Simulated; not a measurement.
# Charge state −1 of H_i (antibonding, by C) in SiC (P6_3mc)

Wanted: the geometry of H_i (antibonding, by C) at charge −1 in SiC (P6_3mc), and the states that it brings. We take a cell of 108 host atoms with 1 H put in.

Calculated with an electronic-structure code; plane-wave PAW DFT, r2SCAN and HSE06; relaxation and single points of a defect supercell at fixed charge in a uniform background.

## 1. Starting point

The cell holds 109 atoms: 54 Si, 54 C and 1 H. Its edges and angles: a = 9.236 Å, b = 9.236 Å, c = 15.108 Å, α = 90.0°, β = 90.0°, γ = 120.0°. It derives from SiC (space group P6_3mc). Nearest the centre at fractional (0.491, 0.509, 0.566): H109 at 0.00 Å, C59 at 1.10 Å, Si51 at 1.84 Å, Si101 at 1.84 Å, Si53 at 1.84 Å, C57 at 2.27 Å, C23 at 2.27 Å, C71 at 2.27 Å. The cell carries charge −1.

Known beforehand: the electronic dielectric constant, (7.09, 7.09, 7.35), and the static one, (10.43, 10.43, 10.95), computed on the host (DFPT, PBEsol, on the r2SCAN cell), and a cell off the functional's own equilibrium shifts the ionic part.

The cell's shortest repeat is 9.2 Å.

## 2. Geometry, r2SCAN

Each atom starts 0.05 Å or so off its site in a random direction: a symmetric start keeps its symmetry, and would miss off-centre moves and Jahn–Teller distortions. Forces are taken at one point at (¼, ¼, ¼). The cell holds 1 electron more than the neutral one, with a uniform background that keeps it neutral on the whole.

The input, qm1.relax/input.yaml:

```yaml
crystal:
  lattice:
    - [3.07866498, 0.0, 0.0]
    - [-1.53933249, 2.66620208, 0.0]
    - [0.0, 0.0, 15.1078644]
  atoms:
    - { symbol: Si, position: [0.333333, 0.666667, 0.832985] }
    - { symbol: Si, position: [0.666667, 0.333333, 0.332985] }
    - { symbol: Si, position: [0.666667, 0.333333, 0.666501] }
    - { symbol: Si, position: [0.333333, 0.666667, 0.166501] }
    - { symbol: Si, position: [0.0, 0.0, 0.499722] }
    - { symbol: Si, position: [0.0, 0.0, 0.999722] }
    - { symbol: C, position: [0.0, 0.0, 0.874367] }
    - { symbol: C, position: [0.0, 0.0, 0.374367] }
    - { symbol: C, position: [0.333333, 0.666667, 0.707997] }
    - { symbol: C, position: [0.666667, 0.333333, 0.207997] }
    - { symbol: C, position: [0.666667, 0.333333, 0.541528] }
    - { symbol: C, position: [0.333333, 0.666667, 0.041528] }
  supercell: [3, 3, 1]
  defects:
    - { interstitial: { symbol: H, position: [0.490717, 0.509283, 0.565909] } }
total_charge: -1
basis:
  ecutwfc: 500
  xc_grid: 2
hamiltonian:
  xc: r2scan
  pseudopotentials: { kind: paw, paw: { folder: soft_1 } }
kpoints:
  mp_grid: { grid: [1, 1, 1], shift: [0.25, 0.25, 0.25] }
scf:
  occupations: { method: fixed }
  max_iter: 80
output:
  forces: true
  charged_corrections:
    epsilon: [7.09, 7.09, 7.35]
    static_epsilon: [10.43, 10.43, 10.95]
    defect_position: [0.490717, 0.509283, 0.565916]
relax:
  f_tol: 0.02
  max_steps: 60
  random_displacement: { amplitude: 0.05, seed: 3824 }
checkpoint:
  write: "../qm1.relax.run"
  compress: false
  write_wavefunctions: true
  write_every: 100000
```

Launch:

```
$ dft run input.yaml --threads 8 --pin off --max-ram 18841MiB --backend cpu --events-out ev --progress --plain --runs-dir out
```

Numbers of over 12 decimals in the logs are rounded to 6 here.

Output:

```text
[... repeated set-up lines and file paths are left out, and long positions are rounded to six places ...]
Engine: dft, aarch64-unknown-linux-gnu
Pseudopotentials: kind: paw
Pseudopotential: Si, paw, valence charge 4, recommended cutoff 500 eV (meta_gga), soft_1/Si.paw
Pseudopotential: C, paw, valence charge 4, recommended cutoff 500 eV (meta_gga), soft_1/C.paw
Pseudopotential: H, paw, valence charge 1, recommended cutoff 500 eV (meta_gga), soft_1/H.paw
Functional definition: r2SCAN
  parameter k0 = 0.174
  parameter k1 = 0.065
  parameter a1 = 4.9479
  exchange = r2scan_x(k0 = k0, k1 = k1, a1 = a1)
  correlation = r2scan_c
Crystal: 109 atoms, lattice volume = 1116.095 Å³
Basis set: ecut = 500 eV, 28399 PW (Γ), exchange–correlation on 144×144×240 points (8 copies of the dense FFT grid, shifted against one another)
Bands: 326, of which v1, the nominal top of the filled ones, is band 217 counted from 1 (216 counted from 0)
Symmetry: 1 space group operations
k-points: 1
Non-local potential: Si, projectors of the file, l = 0: 2, l = 1: 2, l = 2: 1
Non-local potential: C, projectors of the file, l = 0: 2, l = 1: 2, l = 2: 1
Non-local potential: H, projectors of the file, l = 0: 2, l = 1: 1
PAW form: soft (Blöchl's): semilocal exchange-correlation on the pseudo side does not see the compensation charge
PAW frozen core: Si, regenerated for the run's functional (the file was generated under x = pbe(κ = 0.804, μ = 0.219515), c = pbe(β = 0.066725))
PAW frozen core: C, regenerated for the run's functional (the file was generated under x = pbe(κ = 0.804, μ = 0.219515), c = pbe(β = 0.066725))
PAW one-centre angular grid: Si, 302 points (default); XC on 160 Gauss nodes
PAW one-centre angular grid: C, 302 points (default); XC on 219 of its mesh's 2255 points in the sphere
PAW one-centre angular grid: H, 302 points (default); XC on 160 Gauss nodes
Initial density: superposition of atomic densities (chi_scale 0.1, normalization cell, long waves kept (reshape's long-wave potential 0.03 eV rms))
Initial wavefunctions: pseudopotential atomic-orbital guess
Functional: x = r2scan, c = r2scan; τ floored in thin density (d = 2e-4 eV/Å³)
SCF iter   1: F=—  HF=-48188.824195 eV  |F-HF|=—  |Δ(HF+E_count)|=         —  Δρ=1.31e-1  dr2=2.36e2  dr2_τ=2.74e1  ethr=3.10e-3  ⟨swp⟩=5.0  Hψ=1117  notcnv=0  defer=105
preconditioner: auto → Resta (q_TF=auto, 2.331 Å⁻¹)  ε∞=3.9  [insulator: Δε(μ)=0.072 eV  Ē_g=13.690 eV  n_scr=244 (ndim 8)  ℏωp=23.2 eV  f_vac=0.000  ε∞_Penn≈3.9]
SCF iter   2: F=—  HF=-48130.518122 eV  |F-HF|=—  |Δ(HF+E_count)|=    5.83e1  Δρ=4.84e-2  dr2=2.44e1  dr2_τ=2.67e0  ethr=3.10e-3  ⟨swp⟩=3.0  Hψ=678  notcnv=0  defer=105
SCF iter   3: F=—  HF=-48131.907979 eV  |F-HF|=—  |Δ(HF+E_count)|=    1.39e0  Δρ=1.85e-2  dr2=2.99e0  dr2_τ=8.31e-2  ethr=3.10e-3  ⟨swp⟩=2.0  Hψ=502  notcnv=0  defer=105
SCF iter   4: F=—  HF=-48132.880768 eV  |F-HF|=—  |Δ(HF+E_count)|=   9.73e-1  Δρ=4.77e-3  dr2=4.38e0  dr2_τ=1.48e-2  ethr=6.89e-4  ⟨swp⟩=5.0  Hψ=346  notcnv=0  defer=107
SCF iter   5: F=—  HF=-48132.381546 eV  |F-HF|=—  |Δ(HF+E_count)|=   4.99e-1  Δρ=1.66e-3  dr2=2.05e-1  dr2_τ=1.40e-3  ethr=6.89e-4  ⟨swp⟩=3.0  Hψ=342  notcnv=0  defer=106
SCF iter   6: F=—  HF=-48132.384810 eV  |F-HF|=—  |Δ(HF+E_count)|=   3.26e-3  Δρ=9.57e-4  dr2=2.04e-1  dr2_τ=3.73e-4  ethr=4.72e-5  ⟨swp⟩=4.0  Hψ=339  notcnv=0  defer=107
SCF iter   7: F=—  HF=-48132.374096 eV  |F-HF|=—  |Δ(HF+E_count)|=   1.07e-2  Δρ=4.32e-4  dr2=3.30e-2  dr2_τ=4.89e-5  ethr=4.70e-5  ⟨swp⟩=2.0  Hψ=222  notcnv=0  defer=107
SCF iter   8: F=—  HF=-48132.371930 eV  |F-HF|=—  |Δ(HF+E_count)|=   2.17e-3  Δρ=1.59e-4  dr2=1.79e-3  dr2_τ=9.89e-6  ethr=7.61e-6  ⟨swp⟩=3.0  Hψ=348  notcnv=0  defer=107
SCF iter   9: F=—  HF=-48132.371418 eV  |F-HF|=—  |Δ(HF+E_count)|=   5.12e-4  Δρ=6.14e-5  dr2=4.13e-4  dr2_τ=1.01e-6  ethr=4.12e-7  ⟨swp⟩=2.0  Hψ=327  notcnv=0  defer=107
SCF iter  10: F=-48132.371383 eV  HF=-48132.371388 eV  |F-HF|=5.47e-6  |Δ(HF+E_count)|=   3.02e-5  Δρ=1.40e-5  dr2=6.60e-6  dr2_τ=2.87e-7  ethr=2.30e-9  ⟨swp⟩=4.0  Hψ=1310  notcnv=0
SCF 1 converged in 10 iterations: F = -48132.371383 eV  dr2 = 6.60e-6
  greatest PAW one-centre occupation: 0.673 electrons in one spin orbital (limit 2), on the C atom at site 58 (counted from 0), in its partial waves of l = 0
relax step   1: F+E_penalty+E_count = -48132.37138260 eV  Δ(F+E_penalty+E_count) = +0.000e0 eV  max|allowed force component| = 3.665e0 eV/Å  Δτ_max = 0.0000 Å  (10 SCF iters, dr2 threshold 1.00e-5 eV, accepted)
[... the SCF cycles and remarks between the steps are left out from here to the last step ...]
relax step   2: F+E_penalty+E_count = -48135.46645927 eV  Δ(F+E_penalty+E_count) = -3.095e0 eV  max|allowed force component| = 1.550e0 eV/Å  Δτ_max = 0.1042 Å  (7 SCF iters, dr2 threshold 1.00e-4 eV, accepted)
relax step   3: F+E_penalty+E_count = -48136.07373598 eV  Δ(F+E_penalty+E_count) = -6.073e-1 eV  max|allowed force component| = 4.050e0 eV/Å  Δτ_max = 0.2000 Å  (6 SCF iters, dr2 threshold 1.00e-4 eV, accepted)
relax step   4: F+E_penalty+E_count = -48136.40937489 eV  Δ(F+E_penalty+E_count) = -3.356e-1 eV  max|allowed force component| = 3.891e-1 eV/Å  Δτ_max = 0.1043 Å  (6 SCF iters, dr2 threshold 1.00e-4 eV, accepted)
relax step   5: F+E_penalty+E_count = -48136.42598208 eV  Δ(F+E_penalty+E_count) = -1.661e-2 eV  max|allowed force component| = 4.092e-1 eV/Å  Δτ_max = 0.0897 Å  (5 SCF iters, dr2 threshold 9.46e-6 eV, accepted)
relax step   6: F+E_penalty+E_count = -48136.42924396 eV  Δ(F+E_penalty+E_count) = -3.262e-3 eV  max|allowed force component| = 5.706e-1 eV/Å  Δτ_max = 0.1979 Å  (6 SCF iters, dr2 threshold 1.05e-5 eV, accepted)
relax step   7: F+E_penalty+E_count = -48136.49499030 eV  Δ(F+E_penalty+E_count) = -6.575e-2 eV  max|allowed force component| = 3.994e-1 eV/Å  Δτ_max = 0.2000 Å  (5 SCF iters, dr2 threshold 1.00e-4 eV, accepted)
relax step   8: F+E_penalty+E_count = -48136.57204445 eV  Δ(F+E_penalty+E_count) = -7.705e-2 eV  max|allowed force component| = 6.705e-1 eV/Å  Δτ_max = 0.1735 Å  (5 SCF iters, dr2 threshold 7.82e-5 eV, accepted)
relax step   9: F+E_penalty+E_count = -48136.66626930 eV  Δ(F+E_penalty+E_count) = -9.422e-2 eV  max|allowed force component| = 1.430e0 eV/Å  Δτ_max = 0.1939 Å  (5 SCF iters, dr2 threshold 1.00e-4 eV, accepted)
relax step  10: F+E_penalty+E_count = -48136.81026926 eV  Δ(F+E_penalty+E_count) = -1.440e-1 eV  max|allowed force component| = 2.159e0 eV/Å  Δτ_max = 0.1982 Å  (5 SCF iters, dr2 threshold 1.00e-4 eV, accepted)
relax step  11: F+E_penalty+E_count = -48136.90768606 eV  Δ(F+E_penalty+E_count) = -9.742e-2 eV  max|allowed force component| = 2.317e0 eV/Å  Δτ_max = 0.1450 Å  (5 SCF iters, dr2 threshold 1.00e-4 eV, accepted)
relax step  12: F+E_penalty+E_count = -48137.04716539 eV  Δ(F+E_penalty+E_count) = -1.395e-1 eV  max|allowed force component| = 5.409e-1 eV/Å  Δτ_max = 0.1539 Å  (5 SCF iters, dr2 threshold 1.00e-4 eV, accepted)
relax step  13: F+E_penalty+E_count = -48137.05021567 eV  Δ(F+E_penalty+E_count) = -3.050e-3 eV  max|allowed force component| = 2.654e-1 eV/Å  Δτ_max = 0.0339 Å  (5 SCF iters, dr2 threshold 1.83e-5 eV, accepted)
relax step  14: F+E_penalty+E_count = -48137.06592677 eV  Δ(F+E_penalty+E_count) = -1.571e-2 eV  max|allowed force component| = 5.229e-2 eV/Å  Δτ_max = 0.0111 Å  (5 SCF iters, dr2 threshold 4.40e-6 eV, accepted)
relax step  15: F+E_penalty+E_count = -48137.06621293 eV  Δ(F+E_penalty+E_count) = -2.862e-4 eV  max|allowed force component| = 2.980e-2 eV/Å  Δτ_max = 0.0057 Å  (5 SCF iters, accepted)
SCF iter   1: F=—  HF=-48137.066756 eV  |F-HF|=—  |Δ(HF+E_count)|=         —  Δρ=6.85e-5  dr2=1.01e-4  dr2_τ=3.09e-5  ethr=1.95e-7  ⟨swp⟩=5.0  Hψ=620  notcnv=0  defer=107
SCF iter   2: F=—  HF=-48137.066731 eV  |F-HF|=—  |Δ(HF+E_count)|=   2.55e-5  Δρ=3.37e-5  dr2=1.11e-5  dr2_τ=2.47e-7  ethr=2.32e-8  ⟨swp⟩=2.0  Hψ=367  notcnv=0  defer=105
SCF iter   3: F=—  HF=-48137.066285 eV  |F-HF|=—  |Δ(HF+E_count)|=   4.46e-4  Δρ=1.27e-5  dr2=1.56e-6  dr2_τ=4.77e-8  ethr=2.57e-9  ⟨swp⟩=2.0  Hψ=385  notcnv=0  defer=104
SCF iter   4: F=-48137.066285 eV  HF=-48137.066285 eV  |F-HF|=8.82e-9  |Δ(HF+E_count)|=   2.15e-8  Δρ=2.51e-6  dr2=5.46e-8  dr2_τ=3.23e-9  ethr=2.30e-11  ⟨swp⟩=4.0  Hψ=1200  notcnv=0
SCF 16 converged in 4 iterations: F = -48137.066285 eV  dr2 = 5.46e-8
relax step  16: F+E_penalty+E_count = -48137.06628509 eV  Δ(F+E_penalty+E_count) = -7.216e-5 eV  max|allowed force component| = 3.814e-3 eV/Å  Δτ_max = 0.0022 Å  (4 SCF iters, accepted)
NSCF: frozen V_eff on 1 k-points
the band table was solved once a step of the walk had ended and its energy, with any forces and stress, was formed, with the checks that follow a solve (1720 applications of the Hamiltonian). They found nothing against the state; [...]
iter 1 solved again at ethr=1.26e-11 eV; its pass at ethr=3.10e-3 eV (dr2=5.45e-8 eV) is discarded
SCF iter   1: F=—  HF=-48137.066285 eV  |F-HF|=—  |Δ(HF+E_count)|=         —  Δρ=2.51e-6  dr2=5.46e-8  dr2_τ=3.24e-9  ethr=1.26e-11  ⟨swp⟩=1.0  Hψ=905  notcnv=0
SCF iter   2: F=-48137.066285 eV  HF=-48137.066285 eV  |F-HF|=6.65e-9  |Δ(HF+E_count)|=   1.23e-8  Δρ=1.50e-6  dr2=1.73e-8  dr2_τ=3.45e-10  ethr=1.26e-11  ⟨swp⟩=4.0  Hψ=751  notcnv=0
SCF 17 converged in 2 iterations: F = -48137.066285 eV  dr2 = 1.73e-8
NSCF: frozen V_eff on 1 k-points
the band table was solved once a step of the walk had ended and its energy, with any forces and stress, was formed, with the checks that follow a solve (1060 applications of the Hamiltonian). They found nothing against the state; [...]
SCF converged after 2 iterations
Free energy (F): -48137.066285 eV
Harris-Foulkes:  -48137.066285 eV  (|F-HF|=6.65e-9)
Internal energy: -48137.066285 eV  (E = F + TS)
E sigma→0 (E₀):  -48137.066285 eV
Fermi energy:    11.521461 eV
--- Per-component energies (eV) ---
  E_band       = 1374.877078
  E_kinetic    = 7255.675816
  E_local      = -5161.907999  (includes V_loc(G=0)·N_el)
  E_nonlocal   = 2386.275313
  E_hartree    = 1750.967390
  E_xc         = -5502.723528
  E_vxc        = -6397.769534  (∫ρ·V_xc dr)
  E_paw        = -33476.834353  (= ΣΔE_a)
  E_vpaw       = -507.464798  (= ΣTr[D̂ρ^β])
  E_aug_tail   = 0.000708  (compensation charges beyond the density's cutoff)
  E_vtau       = 298.132798  (kinetic-family band-sum trace: ∫τ·v_τ [+ j·A + Jᵃ·Aᵃ] dr)
  E_ewald      = -15383.054455
  E_core_change = -5.465177  (= ΣΔE_core)
  E_smearing   = -0.000000  (= −TS)
  E_closure    = -0.000000  (closes the sum)
  E_deformation_potential = -18.109043  (in the stress; not in F)
  Σ components = -48137.066285   (vs F -48137.066285, Δ=0.00e0)
--- Forces (eV/Å), atoms counted from 1 ---
  atom   1  Si    -0.00044540     0.00003059    -0.00086417
  atom   2  Si     0.00044110    -0.00008108    -0.00067379
  [... 12 atoms left out ...]
  atom  15  Si     0.00017237    -0.00048719    -0.00084981
  [... 7 atoms left out ...]
  atom  23  C      0.00022964     0.00019352    -0.00045181
  [... 27 atoms left out ...]
  atom  51  Si    -0.00025106     0.00045079    -0.00219309
  [... 1 atom left out ...]
  atom  53  Si     0.00010157    -0.00029995    -0.00087728
  [... 3 atoms left out ...]
  atom  57  C     -0.00008608     0.00005105    -0.00045008
  [... 1 atom left out ...]
  atom  59  C      0.00284264    -0.00383863     0.00240205
  [... 3 atoms left out ...]
  atom  63  Si    -0.00008571    -0.00006830    -0.00041914
  [... 7 atoms left out ...]
  atom  71  C     -0.00062843    -0.00034157    -0.00061276
  [... 29 atoms left out ...]
  atom 101  Si     0.00110976    -0.00019297    -0.00026143
  [... 7 atoms left out ...]
  atom 109  H     -0.00270651     0.00251122    -0.00328535
  max |Σ_I F_I| component: 7.15e-2 eV/Å
--- Charged-cell corrections in eV (Makov–Payne, q = -1.000 e, ε = [10.430, 10.430, 10.950]) ---
  F (periodic)     = -48137.066285  (uncorrected; the corrections below are reported, never added to it)
  E_corr1          = +0.166523  (monopole, q²α_M/2ε̄L, of the cell on which ε is isotropic)
  F Makov-Payne    = -48136.899762  (F + E_corr1; no measured alignment; for a localised charge, not one spread in a band: unchecked)
  no potential alignment in this run, which stands beside a crystal: run the host's input off dft write-host-input, and read the two finished runs by dft place-levels (neither reads a slab, a wire or a sheet, whose cell leaves a vacuum)
--- Band table (eV) ---
  k-point 0: bands = ["-6.4912", "-6.1935", "-6.0094", "-5.9947", [... 318 left out ...] "18.1416", "18.1516", "18.1942", "18.2137"]
--- Relaxed structure (16 steps of the walk, 16 accepted, 0 SCFs on fresh bases) ---
  F+E_penalty+E_count = -48137.06628509 eV   max|allowed force component| = 3.814e-3 eV/Å
  atoms:
    - { symbol: Si, position: [0.109594, 0.218811, 0.833265] }
    - { symbol: Si, position: [0.221906, 0.112863, 0.332848] }
    [... 12 atoms left out ...]
    - { symbol: Si, position: [0.220105, 0.441323, 0.666582] }
    [... 7 atoms left out ...]
    - { symbol: C, position: [0.221567, 0.442961, 0.541457] }
    [... 27 atoms left out ...]
    - { symbol: Si, position: [0.549802, 0.434634, 0.670784] }
    [... 1 atom left out ...]
    - { symbol: Si, position: [0.325898, 0.326493, 0.500683] }
    [... 3 atoms left out ...]
    - { symbol: C, position: [0.442053, 0.550660, 0.709253] }
    [... 1 atom left out ...]
    - { symbol: C, position: [0.539606, 0.415014, 0.548277] }
    [... 3 atoms left out ...]
    - { symbol: Si, position: [0.552007, 0.773666, 0.667421] }
    [... 7 atoms left out ...]
    - { symbol: C, position: [0.547881, 0.777889, 0.545363] }
    [... 29 atoms left out ...]
    - { symbol: Si, position: [0.709882, 0.756659, 0.484509] }
    [... 7 atoms left out ...]
    - { symbol: H, position: [0.608486, 0.545927, 0.529849] }
```

The job ended after 4 min (8 threads of Arm Neoverse V1, shared host; peak memory 3.1 GiB; 29 min of CPU time).

Step by step:

```csv
step,energy less that of the first step (eV),largest force component (eV/Å)
1,0.0000,3.6651
2,-3.0951,1.5495
3,-3.7024,4.0502
4,-4.0380,0.3891
5,-4.0546,0.4092
6,-4.0579,0.5706
7,-4.1236,0.3994
8,-4.2007,0.6705
9,-4.2949,1.4297
10,-4.4389,2.1593
11,-4.5363,2.3172
12,-4.6758,0.5409
13,-4.6788,0.2654
14,-4.6945,0.0523
15,-4.6948,0.0298
16,-4.6949,0.0038
```

The atoms that moved most (Å, from the sites as typed, ahead of the random displacement, the mean shift of all atoms taken out):

```csv
atom,dx,dy,dz,length
H109,0.921,0.299,-0.546,1.112
Si101,-0.014,0.725,-0.231,0.762
C59,-0.009,-0.230,0.101,0.251
Si51,-0.005,-0.073,0.063,0.097
C71,-0.069,0.007,0.056,0.089
C83,-0.015,0.058,0.048,0.077
C104,-0.018,0.047,-0.058,0.077
Si5,-0.075,-0.007,-0.010,0.076
```

The largest force component ends at 0.0038 eV/Å, within the tolerance of 0.02 eV/Å. The energy fell by 4.69 eV, counted from the randomly displaced start.

Neighbours of H109 at the end:

```csv
atom,distance (Å)
C59,1.084
Si101,1.820
Si51,2.308
Si89,2.370
Si53,2.413
C107,2.438
C71,2.481
C104,2.608
```

Among the bonds that opened: Si101–C59 1.89 to 2.90 Å.

Among the atoms that came to bonding distance: Si101–Si5 2.44 Å (from 3.08); Si101–Si77 2.45 Å (from 3.08).

(Continued in part 2 of 2.)

[Logs are printed without paths, hosts, clocks, repeated set-up lines and the standing remarks that a program may print on its own settings, such as how far it seeks lower states.]

[Hosts, paths, dates, database ids (printed as entryN), source tags and the programs' standing remarks are cut or masked in the printed files.]

[A defect's name tells the site on which it was built; relaxed atoms can leave that site.]

[For some hosts the program warned that the k-mesh of the response run may be too coarse for force constants and the static dielectric constant; such warnings are not shown here.]
